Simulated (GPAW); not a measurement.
**Second-order optical response of GaN**

Wanted: χ(2) of GaN below and across the gap. The cell comes from an older database entry, whose edges can differ from later determinations, mostly by under a per cent.

Calculated with GPAW 26.7.0; DFT, LDA, plane-wave PAW (GPAW data sets), scalar-relativistic, independent-particle second-harmonic generation.

The database entry behind the starting cell differs from later determinations by our own check (about 0.3 % short, ideal inner coordinate), so it need not match the best structure at ambient conditions.

## (1) Starting point

It takes space group P6_3mc (No. 186, hexagonal). Conventional cell: a = 3.180 Å, b = 3.180 Å, c = 5.166 Å, α = 90.00°, β = 90.00°, γ = 120.00°. Nearest to Ga lie 4 N at 1.94 to 1.95 Å. Nearest to N lie 4 Ga at 1.94 to 1.95 Å. Farther neighbours and most contacts between anions are not listed.

## (2) Ground state

The self-consistent density comes first; it also tells whether there is a gap, which decides the occupations and the need for a Drude term.

This step: DFT, LDA, plane-wave PAW (GPAW data sets), scalar-relativistic, ground state (GPAW 26.7.0).

gs.py

```python
from ase import Atoms
from ase.dft.bandgap import bandgap
from gpaw import GPAW, PW, FermiDirac

atoms = Atoms(['Ga', 'Ga', 'N', 'N'],
              cell=[[3.179999999980, 0.000000000000, 0.000000000000],
                    [-1.589999999990, 2.753960784017, 0.000000000000],
                    [0.000000000000, 0.000000000000, 5.166000000000]],
              scaled_positions=[[0.666666666667, 0.333333333333, 0.500000000000],
                                [0.333333333333, 0.666666666667, 0.000000000000],
                                [0.666666666667, 0.333333333333, 0.875000000000],
                                [0.333333333333, 0.666666666667, 0.375000000000]],
              pbc=[True, True, True])
atoms.calc = GPAW(mode=PW(450), xc='LDA', kpts={'size': (9, 9, 5), 'gamma': True},
                  occupations=FermiDirac(0.05), maxiter=150, txt='gs.txt')
print('energy (eV)', atoms.get_potential_energy())
print('Fermi level (eV)', atoms.calc.get_fermi_level())
print('valence electrons', atoms.calc.get_number_of_electrons())
print('gap (eV)', bandgap(atoms.calc, output=None)[0])
print('direct gap (eV)', bandgap(atoms.calc, direct=True, output=None)[0])
atoms.calc.write('gs.gpw')
```

On the command line:

```bash
> OMP_NUM_THREADS=1 python gs.py
```

Numbers of over 12 decimals in the logs are rounded to 6 here.

The log of the run:

```text
__  _  _
 | _ |_)|_||  |
 |__||  | ||/\| - 26.7.0

Versions:
  Python: 3.12.14
  ASE:    3.29.0
  Numpy:  2.5.5
  Scipy:  1.18.1
  Libxc:  7.0.0

Input parameters:
  mode=PW(ecut=450.000000),
  kpts=MonkhorstPack(size=(9, 9, 5), gamma=True),
  maxiter=150,
  occupations=Occupations(name='fermi-dirac', width=0.05, fixmagmom=False),
  xc=XC(name='LDA')

Diagonalizing LCAO Hamiltonian
Converting LCAO to pw mode

[...]
|          1 |        -7.391 |     2.000 |
|          2 |        -0.944 |     2.000 |
[...]
|         12 |        16.035 |     0.000 |
|         13 |        16.966 |     0.000 |

Gap: 1.965 eV
Transition (v -> c):
  (s=0, k=0, n=7, [0.00, 0.00, 0.00]) -> (s=0, k=0, n=8, [0.00, 0.00, 0.00])
No difference between direct/indirect transitions

--- standard output ---
energy (eV) -25.542462
Fermi level (eV) 7.160488
valence electrons 16.0
gap (eV) 1.965091
direct gap (eV) 1.965091
[key lines of the parts left out:]
Converged in 9 steps
Free energy:     -25.542462
dipole moment: (-0.000025, -0.000039, -11.593715)  # |e|*Ang
```

Elapsed: 8.7 s, on 1 thread of Arm Neoverse V2, shared host; peak memory 0.15 GiB.

Read-outs, printed or worked out from the files:

```
energy                 : -25.54 eV
Fermi energy           : 7.160 eV
gap on the k-mesh      : 1.965 eV
direct gap on the mesh : 1.965 eV
electrons              : 16
```

There is a gap, 1.97 eV on this mesh (points off the mesh can give less).

## (3) Momentum matrix elements

First the matrix elements, on the mesh without point-group folding.

This step: DFT, LDA, plane-wave PAW (GPAW data sets), scalar-relativistic, bands at fixed density, momentum matrix elements (GPAW 26.7.0).

nlo.py

```python
from ase.dft.bandgap import bandgap
from gpaw import GPAW, FermiDirac
from gpaw.nlopt.matrixel import make_nlodata

calc = GPAW('gs.gpw').fixed_density(kpts={'size': (10, 10, 6), 'gamma': False}, nbands=30, convergence={'bands': 24},
                                    occupations=FermiDirac(0.001), symmetry={'point_group': False, 'time_reversal': True}, txt='nlo.txt')
print('gap (eV)', bandgap(calc, output=None)[0])
print('direct gap (eV)', bandgap(calc, direct=True, output=None)[0])
print('top band over the Fermi level (eV)', min(calc.get_eigenvalues(kpt=k)[23] for k in range(len(calc.get_ibz_k_points()))) - calc.get_fermi_level())
calc.write('nlo.gpw', mode='all')
make_nlodata('nlo.gpw', ni=0, nf=24).write('mml.npz')
```

On the command line:

```bash
> OMP_NUM_THREADS=1 python nlo.py
```

The log of the run:

```text
Diagonalizing LCAO Hamiltonian
Converting LCAO to pw mode
convergence criteria:
- Maximum integral of absolute [eigenst]ate change: 4e-08 eV^2 / valence electron
maximum number of iterations: 150

SCF iterations
|iter     |      energy | eigst |  dens |
|iter:   1||             | +2.50 |       |
|iter:   2||             | +0.86 |       |
|iter:   3||             | -1.05 |       |
|iter:   4||             | -2.51 |       |
|iter:   5||             | -3.97 |       |
|iter:   6||             | -5.37 |       |
|iter:   7||             | -6.82 |       |
[...]
Python: 3.12.14
  ASE:    3.29.0
  Numpy:  2.5.5
  Scipy:  1.18.1
  Libxc:  7.0.0

Input parameters:
  mode=PW(ecut=450.000000),
  convergence={'bands': 24},
  gpts=array([16, 16, 27]),
  kpts=MonkhorstPack(size=(10, 10, 6), gamma=False),
  maxiter=150,
  nbands=30,
  occupations=Occupations(name='fermi-dirac', width=0.001, fixmagmom=False),
  parallel={},
  symmetry=Symmetry(point_group=False),
  xc=XC(name='LDA')

--- standard output ---
gap (eV) 2.444942
direct gap (eV) 2.444942
top band over the Fermi level (eV) 19.804214
At least 0.02 GB of memory is required on master.
Calculating momentum matrix elements for spin channel 0.
8.581781s |----------------------------------------| Time: 4.286s
```

Elapsed: 92 s, on 1 thread; peak memory 0.39 GiB.

Read-outs, printed or worked out from the files:

```
direct gap on the mesh : 2.445 eV
```

## (4) Second-harmonic generation

χ(2) couples two photons to one and vanishes in a crystal with a centre of inversion.

This step: DFT, LDA, plane-wave PAW (GPAW data sets), scalar-relativistic, independent-particle second-harmonic generation (GPAW 26.7.0).

shg.py

```python
import numpy as np
from gpaw.mpi import world
from gpaw.nlopt.basic import NLOData
from gpaw.nlopt.shg import get_shg

nlodata = NLOData.load('mml.npz', comm=world)
w = np.linspace(0.05, 6, 121)
for pol in ['xxz', 'zxx', 'zzz']:
    x = get_shg(nlodata, freqs=w, eta=0.05, pol=pol, eshift=0, gauge='lg', out_name=f'shg_{pol}.npy')
    np.savetxt(f'shg_{pol}.txt', np.c_[w, x[1].real * 1e12, x[1].imag * 1e12], fmt='%.5g', header='eV, Re and Im chi(2) in pm/V')
```

On the command line:

```bash
> OMP_NUM_THREADS=1 python shg.py
```

The log of the run:

```text

--- standard output ---
Calculating SHG spectrum (in 1 cores).
Calculation in the lg gauge for element xxz.
At least 47.46 MB of memory is required.
33.745980s |----------------------------------------| Time: 16.882s

Calculating SHG spectrum (in 1 cores).
Calculation in the lg gauge for element zxx.
At least 47.46 MB of memory is required.
33.953834s |----------------------------------------| Time: 17.009s

Calculating SHG spectrum (in 1 cores).
Calculation in the lg gauge for element zzz.
At least 47.46 MB of memory is required.
33.983016s |----------------------------------------| Time: 16.963s
```

Wall time 51 s (1 thread); peak memory 0.1 GiB.

Numbers from this step:

```
largest chi(2) component at low energy : 15.08 pm/V
largest chi(2) at a resonance          : 330.3 pm/V
```

Sum at mesh points, not converged in k. Table of |χ(2)(−2ω;ω,ω)| by pump photon energy:

```
pump photon energy (eV)  xxz (pm/V)  zxx (pm/V)  zzz (pm/V)
                    0.2        10.5        7.72        15.2
                    0.4        10.9        7.67        15.7
                    0.6        11.5        7.48        16.7
                    0.8        12.8        6.74        18.7
                    1.0        15.6        4.01        23.3
                    1.2        28.6        43.9        45.7
                    1.4        2.40        92.6        4.86
                    1.6        15.6        9.89       10.00
                    1.8        13.6        11.8        13.5
                    2.0        14.1        9.93        15.3
                    2.2        13.9        11.0        22.6
                    2.4        15.8        24.0        33.8
                    2.6        27.1        15.5        58.7
                    2.8        36.2        20.8        77.6
                    3.0        26.0        63.6        66.9
                    3.2        41.7        21.0        74.8
                    3.4        33.5        36.2        74.0
                    3.6        26.8        67.1        54.9
                    3.8        32.6        48.6        70.3
                    4.0        49.4        66.8         112
                    4.2        90.0        99.0         315
                    4.4        41.0        76.9         104
                    4.6        59.1        85.4        94.1
                    4.8        51.7        56.2        93.7
                    5.0        52.8        88.0         108
                    5.2        56.7        81.8         117
                    5.4        91.6        91.5        42.8
                    5.6        63.4         190         182
                    5.8        85.8         119         166
                    6.0        64.6        20.6        46.1
```

## (5) Shift current

The shift current is the intrinsic part of the bulk photovoltaic effect.

This step: DFT, LDA, plane-wave PAW (GPAW data sets), scalar-relativistic, independent-particle shift current (GPAW 26.7.0).

shift.py

```python
import numpy as np
from gpaw.mpi import world
from gpaw.nlopt.basic import NLOData
from gpaw.nlopt.shift import get_shift

nlodata = NLOData.load('mml.npz', comm=world)
w = np.linspace(0.0, 8, 121)
for pol in ['xxz', 'zxx', 'zzz']:
    x = get_shift(nlodata, freqs=w, eta=0.2, pol=pol, eshift=0, Etol=0.01, out_name=f'shift_{pol}.npy')
    np.savetxt(f'shift_{pol}.txt', np.c_[w, x[1].real * 1e6], fmt='%.5g', header='eV, sigma in uA/V^2')
```

On the command line:

```bash
> OMP_NUM_THREADS=1 python shift.py
```

The log of the run:

```text

--- standard output ---
Calculating shift current (in 1 cores).
Calculation for element xxz.
At least 47.46 MB of memory is required.
0.982833s |----------------------------------------| Time: 0.430s

Calculating shift current (in 1 cores).
Calculation for element zxx.
At least 47.46 MB of memory is required.
0.905371s |----------------------------------------| Time: 0.432s

Calculating shift current (in 1 cores).
Calculation for element zzz.
At least 47.46 MB of memory is required.
0.840640s |----------------------------------------| Time: 0.400s
```

Wall time 1.9 s (1 thread); peak memory 0.1 GiB.

Numbers from this step:

```
largest shift conductivity in size : 14.73 uA/V²
```

Sum at mesh points, not converged in k. Shift-current conductivity against photon energy; values in uA/V²:

```csv
photon energy (eV),xxz,zxx,zzz
0.00,0,0,0
0.25,-0.00325,0.00617,-0.0140
0.50,-0.00672,0.0127,-0.0289
0.75,-0.0107,0.0201,-0.0456
1.00,-0.0156,0.0291,-0.0660
1.25,-0.0225,0.0409,-0.0931
1.50,-0.0332,0.0586,-0.134
1.75,-0.0531,0.0891,-0.204
2.00,-0.0999,0.156,-0.359
2.25,-0.260,0.368,-0.853
2.50,-0.628,0.830,-1.97
2.75,-0.404,0.661,-1.81
3.00,-0.248,0.539,-1.62
3.25,-0.00968,0.399,-0.735
3.50,0.128,0.595,-0.778
3.75,0.258,0.445,-0.459
4.00,0.660,0.252,0.131
4.25,0.763,0.306,0.482
4.50,0.844,0.529,0.854
4.75,2.13,0.473,3.13
5.00,0.503,0.753,1.12
5.25,-0.937,1.23,-0.341
5.50,-2.85,1.63,-1.88
5.75,-2.24,2.70,-5.56
6.00,-3.84,3.97,-6.52
6.25,-4.08,6.77,-7.14
6.50,-3.87,7.65,-8.57
6.75,-5.03,4.78,-9.21
7.00,-5.99,0.621,-9.04
7.25,-6.76,-1.21,-12.8
7.50,-7.72,-1.94,-14.0
7.75,-7.71,-2.28,-14.5
8.00,-5.51,-0.429,-13.7
```

## (6) Velocity gauge

The velocity gauge, for one component; compare its broadening with the earlier run's before reading heights.

This step: DFT, LDA, plane-wave PAW (GPAW data sets), scalar-relativistic, independent-particle second-harmonic generation (GPAW 26.7.0).

shg.py

```python
import numpy as np
from gpaw.mpi import world
from gpaw.nlopt.basic import NLOData
from gpaw.nlopt.shg import get_shg

nlodata = NLOData.load('mml.npz', comm=world)
w = np.linspace(0.05, 6, 121)
for pol in ['xxz']:
    x = get_shg(nlodata, freqs=w, eta=0.15, pol=pol, eshift=0, gauge='vg', out_name=f'shg_{pol}.npy')
    np.savetxt(f'shg_{pol}.txt', np.c_[w, x[1].real * 1e12, x[1].imag * 1e12], fmt='%.5g', header='eV, Re and Im chi(2) in pm/V')
```

On the command line:

```bash
> OMP_NUM_THREADS=1 python shg.py
```

The log of the run:

```text

--- standard output ---
Calculating SHG spectrum (in 1 cores).
Calculation in the vg gauge for element xxz.
At least 47.46 MB of memory is required.
47.184062s |----------------------------------------| Time: 23.445s
```

The job ended after 24 s (1 thread; peak memory 0.1 GiB).

Numbers from this step:

- largest chi(2) component at low energy: 10.36 pm/V
- largest chi(2) at a resonance: 67.81 pm/V

Sum at mesh points, not converged in k. The |χ(2)(−2ω;ω,ω)|, xxz by pump photon energy:

```csv
pump photon energy (eV),"|χ(2)(−2ω;ω,ω)|, xxz (pm/V)"
0.2,10.5
0.4,10.8
0.6,11.4
0.8,12.5
1.0,14.5
1.2,16.0
1.4,8.60
1.6,13.3
1.8,13.7
2.0,13.1
2.2,14.4
2.4,16.5
2.6,22.3
2.8,27.3
3.0,26.6
3.2,31.4
3.4,29.0
3.6,27.2
3.8,32.1
4.0,42.8
4.2,51.9
4.4,42.8
4.6,47.0
4.8,49.4
5.0,52.6
5.2,58.4
5.4,62.4
5.6,63.9
5.8,60.5
6.0,40.8
```

The low-energy χ(2) xxz stays at 10.4 pm/V, at about the same cost with the bands' step included (this step alone took 24 s, against 51 s).

## (7) What came out

```json
{
 "largest chi(2) component at low energy (second-harmonic generation, zzz)": "15.1 pm/V",
 "largest shift conductivity in size (shift current)": "14.7 uA/V²",
 "largest chi(2) component at low energy (velocity gauge, xxz)": "10.4 pm/V"
}
```

χ(2) at low energy, read on the largest component that both runs hold, changes by under 1 % in “velocity gauge”. The largest component at low energy is 15.1 pm/V; the highest resonance of the components run reaches 330 pm/V on the program's fine grid, a height that hangs on mesh and broadening. The velocity gauge needs far more bands than the length gauge, so a difference between the two shows the truncation of the band sum. Heights and fine structure depend on the k-mesh and the broadening typed. These are independent-particle sums without local fields or excitons, and a gap that is too small makes χ(2) too large. Far below the gap xxz and zxx should agree (Kleinman symmetry); they don't here, so these values are doubtful. Second-order sums converge slowly in k, and this mesh is coarse, so single components can be off by a large factor.

[Machine, clock and banner lines and Python warnings are left out of the logs.]

[Logs are printed without paths, hosts, clocks, repeated set-up lines and the standing remarks that a program may print on its own settings, such as how far it seeks lower states.]

[Hosts, paths, dates, database ids (printed as entryN), source tags and the programs' standing remarks are cut or masked in the printed files.]
